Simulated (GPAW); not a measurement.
Computed results, one entry a study.

### A 7-layer slab of Nb(110): simulated STM images

The cell holds 7 atoms: 7 Nb. Cell: a = 2.858 Å, b = 2.858 Å, c = 28.001 Å, α = 90.0°, β = 90.0°, γ = 70.5°. Vacuum lies along c.

```
Nb
1.0
     2.33345   -1.65000    0.00000
     2.33345    1.65000    0.00000
     0.00000    0.00000   28.00071
Nb
7
Direct
  0.00000 0.00000 0.24999
  0.50000 0.50000 0.33333
  0.00000 0.00000 0.41666
  0.50000 0.50000 0.50017
  0.00000 0.00000 0.58386
  0.50000 0.50000 0.66801
  0.00000 0.00000 0.74820
```

- method: GPAW, PAW setups; slab in vacuum (and 1 further level or step)
- program: GPAW 26.7.0
- settings of one run: mode pw, cutoff 400 eV, PBE, k mesh (12, 12), fermi-dirac smearing, smearing width 0.1 eV, nbands 160, dipole on, probe 4.8 Å, height 3 Å, STM (-1, 1) V
- cost: 3 runs, 89 min in all on 1 thread of Arm Neoverse V1, shared host (the runs of this entry)
- notes: The images are of Tersoff-Hamann type: an s-wave tip, no tip-sample forces, heights closer than in a microscope. The in-plane lattice was kept as typed, which isn’t the functional’s own and leaves some strain; spin-orbit coupling and temperature are left out.
- work function, upper and lower face: 4.499 and 4.542 eV
- dipole along the normal: 0.00186 e Å
- corrugation at -1 V: 0.0507 Å
- corrugation at 1 V: 0.0493 Å

The tip height varies by 0.049 to 0.051 Å over the cell, much the same at every bias tried. Negative sample bias images filled states, positive bias empty ones. The measured value for this face is 4.63 eV (as compiled in "Anisotropic work function of elemental crystals", 2019, arxiv:1902.07811); the relaxed upper face lies 0.13 eV under it with PBE. Measured work functions scatter by a tenth of an eV or more between methods.

[Logs are printed without paths, hosts, clocks, repeated set-up lines and the standing remarks that a program may print on its own settings, such as how far it seeks lower states.]

[Hosts, paths, dates, database ids (printed as entryN), source tags and the programs' standing remarks are cut or masked in the printed files.]
